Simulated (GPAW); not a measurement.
A computed N K-edge spectrum of one site in a crystal of Br, Hf and N, with its zero at a photon energy of about 393.2 eV (raw 401.0 eV, less 7.8 eV of added terms; LDA puts this hole about 4 eV below PBE, itself good to a few eV). Method: GPAW, LDA, full core hole (charged cell) in a small cell, dipole transitions, broadening that rises with energy, without spin-orbit coupling.

Energy from the lowest empty level; intensity scaled to a mean of 1 over the first 20 eV:

```
E (eV)  intensity
  -2.0       0.00
  -1.5       0.00
  -1.0       0.00
  -0.5       0.03
   0.0       0.21
   0.5       0.52
   1.0       0.74
   1.5       1.20
   2.0       1.31
   2.5       1.02
   3.0       0.89
   3.5       1.24
   4.0       2.42
   4.5       2.93
   5.0       1.87
   5.5       1.43
   6.0       1.33
   6.5       1.02
   7.0       0.90
   7.5       0.91
   8.0       0.82
   8.5       0.74
   9.0       0.79
   9.5       0.88
  10.0       0.90
  10.5       0.89
  11.0       0.91
  11.5       0.96
  12.0       1.04
  12.5       1.13
  13.0       1.19
  13.5       1.18
  14.0       1.09
  14.5       0.97
  15.0       0.86
  15.5       0.77
  16.0       0.69
  16.5       0.62
  17.0       0.56
  17.5       0.53
  18.0       0.53
  18.5       0.54
  19.0       0.56
  19.5       0.59
  20.0       0.62
  20.5       0.66
  21.0       0.69
  21.5       0.71
  22.0       0.70
  22.5       0.68
  23.0       0.64
  23.5       0.61
  24.0       0.58
  24.5       0.56
  25.0       0.54
  25.5       0.54
  26.0       0.54
  26.5       0.53
  27.0       0.52
  27.5       0.51
  28.0       0.50
  28.5       0.49
  29.0       0.48
  29.5       0.48
  30.0       0.48
  30.5       0.48
  31.0       0.50
  31.5       0.52
  32.0       0.54
```

Q: What surroundings does the absorber have?

A K edge sees empty p states; the first features are N p mixed into the empty d states of the Hf neighbours, and the broad ones above probably into the cations' higher empty bands. It is atom 5 of HfBrN (R-3m), with 3 Hf at 2.12 Å and 1 Hf at 2.14 Å (distorted tetrahedral, site symmetry 3m). Its main maxima below 24 eV lie at 1.8 eV (1.34), 4.4 eV (3.01), 13.2 eV (1.20) and 21.6 eV (0.71). A near-edge spectrum doesn't fix the structure by itself; it is matched against candidates. The mesh is coarse (0.36 Å⁻¹ between points), so small maxima may be mesh ripples. The structure is a computed Materials Project entry and may be a hypothetical form.

What the underlying runs cost (GPAW, LDA, HfBrN, cutoff 500 eV), all on 4 MPI ranks of Arm Neoverse V1, shared host:

| run | atoms | k-mesh | spectrum's k-mesh | empty bands | core hole | wall time |
| --- | --- | --- | --- | --- | --- | --- |
| SCF | 6 | 8×8×8 | – | – | – | 10 min |
| core-level spectrum | 24 | 2×2×2 | 3×3×3 | 311 | FCH | 15 min |

[Banner, clock and machine lines of the logs are left out without a mark of their own.]

[Logs are printed without paths, hosts, clocks, repeated set-up lines and the standing remarks that a program may print on its own settings, such as how far it seeks lower states.]

[Hosts, paths, dates, database ids (printed as entryN), source tags and the programs' standing remarks are cut or masked in the printed files.]

[Lists of maxima count a maximum above −3 eV only where it reaches 4 % of the highest in the window and stands out from its surroundings by 2 % of it (1.5 % where it reaches 55 %); shoulders and weaker maxima are passed over, and of the rest the first, up to two pre-edge ones and the few strongest are named.]
